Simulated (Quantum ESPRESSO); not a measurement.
# The valence band of TiS2 as photoemission sees it, part 13 of 22

Wanted: projected DOS of TiS2, weighted into photoemission and X-ray emission spectra, at several levels of theory.

Quantum ESPRESSO 7.5; DFT, PBE, plane waves, ultrasoft GBRV pseudopotentials, scalar-relativistic (the session's first sound run).

So far. Step 10 (With PBEsol: self-consistent run): The run ends at a pressure of -3.58 GPa, with forces up to 0.29 eV/Å. Step 13 (With PBEsol: bands): Of the bands kept, 3 cross the Fermi level on this path.

The database entry behind the starting cell is an old determination (1949), so it need not match the best structure at ambient conditions.

### 14. Another Hubbard U: self-consistent run

This step: DFT, PBE+U, plane waves, ultrasoft GBRV pseudopotentials, scalar-relativistic (Quantum ESPRESSO 7.5).

U isn't known exactly, so another value shows how far the peaks follow it.

The input, scf.in:

```
&control
  calculation = 'scf'
  prefix = 'pes'
  outdir = './tmp'
  pseudo_dir = './pp'
  tprnfor = .true.
  tstress = .true.
/
&system
  ibrav = 0
  nat = 3
  ntyp = 2
  ecutwfc = 40.0
  ecutrho = 200.0
  occupations = 'smearing'
  nbnd = 22
  smearing = 'fd'
  degauss = 0.00147
/
&electrons
  conv_thr = 1.8e-08
  mixing_beta = 0.5
  electron_maxstep = 120
/
ATOMIC_SPECIES
Ti 47.8670 ti_pbe_v1.4.uspp.F.UPF
S 32.0600 s_pbe_v1.4.uspp.F.UPF
CELL_PARAMETERS angstrom
 3.412000000 0.000000000 0.000000000
 -1.706000000 2.954878678 0.000000000
 0.000000000 0.000000000 5.695000000
ATOMIC_POSITIONS crystal
Ti 0.000000000 0.000000000 0.000000000
S 0.666666667 0.333333333 0.750000000
S 0.333333333 0.666666667 0.250000000
K_POINTS automatic
12 12 6 0 0 0
HUBBARD (ortho-atomic)
U Ti-3d 7.2
```

Launch:

```console
$ OMP_NUM_THREADS=1 mpirun -n 4 pw.x -nk 4 -in scf.in > scf.out
```

What it wrote:

```text
[banner, memory and clock lines left out]
Program PWSCF v.7.5 starts

          URL

     Message from routine setup:
     using ibrav=0 with symmetry is DISCOURAGED, use correct ibrav instead

     G-vector sticks info

     bravais-lattice index     =            0
     lattice parameter (alat)  =       6.4477  a.u.
     unit-cell volume          =     387.4708 (a.u.)^3
     number of atoms/cell      =            3
     number of atomic types    =            2
     number of electrons       =        24.00
     number of Kohn-Sham states=           22
     kinetic-energy cutoff     =      40.0000  Ry
     charge density cutoff     =     200.0000  Ry
     scf convergence threshold =      1.8E-08
     mixing beta               =       0.5000
     number of iterations used =            8  plain     mixing
     Exchange-correlation=  SLA  PW   PBX  PBC
                           (   1   4   3   4   0   0   0)
     Hubbard projectors: ortho-atomic
     Hubbard parameters of DFT+U (Dudarev formulation) in eV:
     U(Ti-3d) =  7.2000

     Internal variables: lda_plus_u =T, lda_plus_u_kind = 0

     Internal variables: orbital_resolved =F, hub_pot_fix =F, apply_U = F

     celldm(1)=   6.447746  celldm(2)=   0.000000  celldm(3)=   0.000000
     celldm(4)=   0.000000  celldm(5)=   0.000000  celldm(6)=   0.000000

     crystal axes: (cart. coord. in units of alat)
               a(1) = (   1.000000   0.000000   0.000000 )
               a(2) = (  -0.500000   0.866025   0.000000 )
               a(3) = (   0.000000   0.000000   1.669109 )

     reciprocal axes: (cart. coord. in units 2 pi/alat)
               b(1) = (  1.000000  0.577350 -0.000000 )
               b(2) = (  0.000000  1.154701  0.000000 )
               b(3) = (  0.000000 -0.000000  0.599122 )

     PseudoPot. # 1 for Ti read from file:
     ./pp/ti_pbe_v1.4.uspp.F.UPF
     Pseudo is Ultrasoft + core correction, Zval = 12.0
     Generated by new atomic code, or converted to UPF format
     Using radial grid of  851 points,  6 beta functions with:
                l(1) =   0
                l(2) =   0
                l(3) =   1
                l(4) =   1
                l(5) =   2
                l(6) =   2
     Q(r) pseudized with  6 coefficients,  rinner =    1.000   1.000   1.000
                                                       1.000   1.000

     PseudoPot. # 2 for S  read from file:
     ./pp/s_pbe_v1.4.uspp.F.UPF
     Pseudo is Ultrasoft + core correction, Zval =  6.0
     Generated by new atomic code, or converted to UPF format
     Using radial grid of  907 points,  6 beta functions with:
                l(1) =   0
                l(2) =   0
                l(3) =   1
                l(4) =   1
                l(5) =   2
                l(6) =   2
     Q(r) pseudized with  8 coefficients,  rinner =    1.300   1.300   1.300
                                                       1.300   1.300

     atomic species   valence    mass     pseudopotential
     Ti               12.00    47.86700     Ti( 1.00)
     S                 6.00    32.06000     S ( 1.00)

     12 Sym. Ops., with inversion, found

   Cartesian axes

     site n.     atom                  positions (alat units)
         1        Ti     tau(   1) = (   0.0000000   0.0000000   0.0000000  )
         2        S      tau(   2) = (   0.5000000   0.2886751   1.2518318  )
         3        S      tau(   3) = (  -0.0000000   0.5773503   0.4172773  )

     number of k points=   100  Fermi-Dirac smearing, width (Ry)=  0.0015

     Number of k-points >= 100: set verbosity='high' to print them.

     Dense  grid:    18571 G-vectors     FFT dimensions: (  30,  30,  50)

     Smooth grid:    13225 G-vectors     FFT dimensions: (  25,  25,  45)

     Check: negative core charge=   -0.000003

     Initial potential from superposition of free atoms

     starting charge      22.9999, renormalised to      24.0000

     negative rho (up, down):  1.953E-03 0.000E+00

     STARTING HUBBARD OCCUPATIONS:

     =================== HUBBARD OCCUPATIONS ===================
     ------------------------ ATOM    1 ------------------------
     Tr[ns(  1)] =   1.00000
     eigenvalues:
       0.100  0.100  0.100  0.100  0.100
     eigenvectors (columns):
       1.000  0.000  0.000  0.000  0.000
       0.000  1.000  0.000  0.000  0.000
       0.000  0.000  1.000  0.000  0.000
       0.000  0.000  0.000  1.000  0.000
       0.000  0.000  0.000  0.000  1.000
     occupation matrix ns (before diag.):
       0.100  0.000  0.000  0.000  0.000
       0.000  0.100  0.000  0.000  0.000
       0.000  0.000  0.100  0.000  0.000
       0.000  0.000  0.000  0.100  0.000
       0.000  0.000  0.000  0.000  0.100

     Number of occupied Hubbard levels =    1.0000

     Atomic wfc used for Hubbard projectors are orthogonalized

     Starting wfcs are   18 randomized atomic wfcs +    4 random wfcs

     per-process dynamical memory:    37.6 Mb

     Self-consistent Calculation

     iteration #  1     ecut=    40.00 Ry     beta= 0.50
     Davidson diagonalization with overlap
     ethr =  1.00E-02,  avg # of iterations =  6.0

     =================== HUBBARD OCCUPATIONS ===================
     ------------------------ ATOM    1 ------------------------
     Tr[ns(  1)] =   1.14256
     eigenvalues:
       0.062  0.068  0.068  0.186  0.186
     eigenvectors (columns):
       1.000 -0.000  0.000  0.000 -0.000
      -0.000 -0.484 -0.364  0.416  0.678
       0.000  0.364 -0.484 -0.678  0.416
      -0.000 -0.478  0.636 -0.516  0.317
[...]
occupation matrix ns (before diag.):
[...]
Number of occupied Hubbard levels =    1.1426

     negative rho (up, down):  2.195E-03 0.000E+00

     total energy              =    -167.07192078 Ry
     estimated scf accuracy    <       0.57006252 Ry

     iteration #  2     ecut=    40.00 Ry     beta= 0.50
     Davidson diagonalization with overlap
     ethr =  2.38E-03,  avg # of iterations =  2.3

     negative rho (up, down):  1.901E-03 0.000E+00

     total energy              =    -166.91036365 Ry
     estimated scf accuracy    <       2.86113829 Ry

     iteration #  3     ecut=    40.00 Ry     beta= 0.50
     Davidson diagonalization with overlap
     ethr =  2.38E-03,  avg # of iterations =  1.2

     negative rho (up, down):  1.878E-03 0.000E+00

     total energy              =    -167.30006633 Ry
     estimated scf accuracy    <       0.10783209 Ry

     iteration #  4     ecut=    40.00 Ry     beta= 0.50
     Davidson diagonalization with overlap
     ethr =  4.49E-04,  avg # of iterations =  1.2

     negative rho (up, down):  1.846E-03 0.000E+00

     total energy              =    -167.31932860 Ry
     estimated scf accuracy    <       0.00915047 Ry

     iteration #  5     ecut=    40.00 Ry     beta= 0.50
     Davidson diagonalization with overlap
     ethr =  3.81E-05,  avg # of iterations =  4.3

     negative rho (up, down):  1.792E-03 0.000E+00

     total energy              =    -167.31842000 Ry
     estimated scf accuracy    <       0.03012647 Ry

     iteration #  6     ecut=    40.00 Ry     beta= 0.50
     Davidson diagonalization with overlap
     ethr =  3.81E-05,  avg # of iterations =  2.2

     negative rho (up, down):  1.787E-03 0.000E+00

     total energy              =    -167.32316721 Ry
     estimated scf accuracy    <       0.00123507 Ry

     iteration #  7     ecut=    40.00 Ry     beta= 0.50
     Davidson diagonalization with overlap
     ethr =  5.15E-06,  avg # of iterations =  3.9

     negative rho (up, down):  1.778E-03 0.000E+00

     total energy              =    -167.32340681 Ry
     estimated scf accuracy    <       0.00007529 Ry

     iteration #  8     ecut=    40.00 Ry     beta= 0.50
     Davidson diagonalization with overlap
     ethr =  3.14E-07,  avg # of iterations =  2.1

     negative rho (up, down):  1.778E-03 0.000E+00

     total energy              =    -167.32341913 Ry
     estimated scf accuracy    <       0.00000064 Ry

     iteration #  9     ecut=    40.00 Ry     beta= 0.50
     Davidson diagonalization with overlap
     ethr =  2.66E-09,  avg # of iterations =  4.3

     negative rho (up, down):  1.778E-03 0.000E+00

     total energy              =    -167.32341987 Ry
     estimated scf accuracy    <       0.00000114 Ry

     iteration # 10     ecut=    40.00 Ry     beta= 0.50
     Davidson diagonalization with overlap
     ethr =  2.66E-09,  avg # of iterations =  1.0

     negative rho (up, down):  1.778E-03 0.000E+00

     total energy              =    -167.32342005 Ry
     estimated scf accuracy    <       0.00000003 Ry

     iteration # 11     ecut=    40.00 Ry     beta= 0.50
     Davidson diagonalization with overlap
     ethr =  1.38E-10,  avg # of iterations =  2.0

     negative rho (up, down):  1.778E-03 0.000E+00

     End of self-consistent calculation

     =================== HUBBARD OCCUPATIONS ===================
     ------------------------ ATOM    1 ------------------------
     Tr[ns(  1)] =   2.00317
     eigenvalues:
[...]
eigenvectors (columns):
[...]
0.000 -0.338  0.462 -0.729  0.374
      -0.000  0.484 -0.662 -0.509  0.261
       0.000 -0.662 -0.484  0.261  0.509
     occupation matrix ns (before diag.):
       0.072 -0.000 -0.000 -0.000 -0.000
      -0.000  0.285 -0.000  0.000  0.144
      -0.000 -0.000  0.285  0.144  0.000
      -0.000  0.000  0.144  0.180  0.000
      -0.000  0.144  0.000  0.000  0.180

     Number of occupied Hubbard levels =    2.0032

     Number of k-points >= 100: set verbosity='high' to print the bands.

     the Fermi energy is     8.8422 ev

!    total energy              =    -167.32342005 Ry
     estimated scf accuracy    <          9.8E-09 Ry
     smearing contrib. (-TS)   =      -0.00000000 Ry
     internal energy E=F+TS    =    -167.32342005 Ry

     The total energy is F=E-TS. E is the sum of the following terms:
     one-electron contribution =     -76.70520298 Ry
     hartree contribution      =      46.00100055 Ry
     xc contribution           =     -34.88553866 Ry
     ewald contribution        =    -102.09707467 Ry
     Hubbard energy            =       0.36339570 Ry

     convergence has been achieved in  11 iterations

     negative rho (up, down):  1.778E-03 0.000E+00

     Forces acting on atoms (cartesian axes, Ry/au):

     atom    1 type  1   force =     0.00000000    0.00000000    0.00000000
     atom    2 type  2   force =     0.00000000   -0.00000000   -0.00694098
     atom    3 type  2   force =    -0.00000000   -0.00000000    0.00694098

     Total force =     0.009816     Total SCF correction =     0.000140

     Computing stress (Cartesian axis) and pressure

     negative rho (up, down):  1.778E-03 0.000E+00
          total   stress  (Ry/bohr**3)                   (kbar)     P=       77.11
   0.00060682   0.00000000   0.00000000           89.27        0.00        0.00
   0.00000000   0.00060682  -0.00000000            0.00       89.27       -0.00
  -0.00000000  -0.00000000   0.00035881           -0.00       -0.00       52.78

     XML data file, charge density, pseudopotentials, collected wavefunctions

                                        0.00s GPU  (    1102 calls)

     Hubbard U routines
```

The job ended after 13 s (4 MPI ranks of Intel Xeon Platinum 8488C (Sapphire Rapids), shared host; 53 s of CPU time).

Numbers from this step:

- free energy: -2276.5511 eV
- Fermi energy: 8.842 eV
- pressure: 7.711 GPa
- gap on the k-mesh: 1.373 eV

The run ends at a pressure of 7.71 GPa, with forces up to 0.18 eV/Å.

(Continued in part 14 of 22.)

[Logs are printed without paths, hosts, clocks, repeated set-up lines and the standing remarks that a program may print on its own settings, such as how far it seeks lower states.]

[Hosts, paths, dates, database ids (printed as entryN), source tags and the programs' standing remarks are cut or masked in the printed files.]

[Maps of the electrostatic potential energy from the unnamed code leave out the sawtooth potential of an applied field or a dipole correction, so their vacuum need not be flat; work functions include it.]

[Peak lists hold at most the 14 tallest peaks of each spectrum; further lines can be left out.]
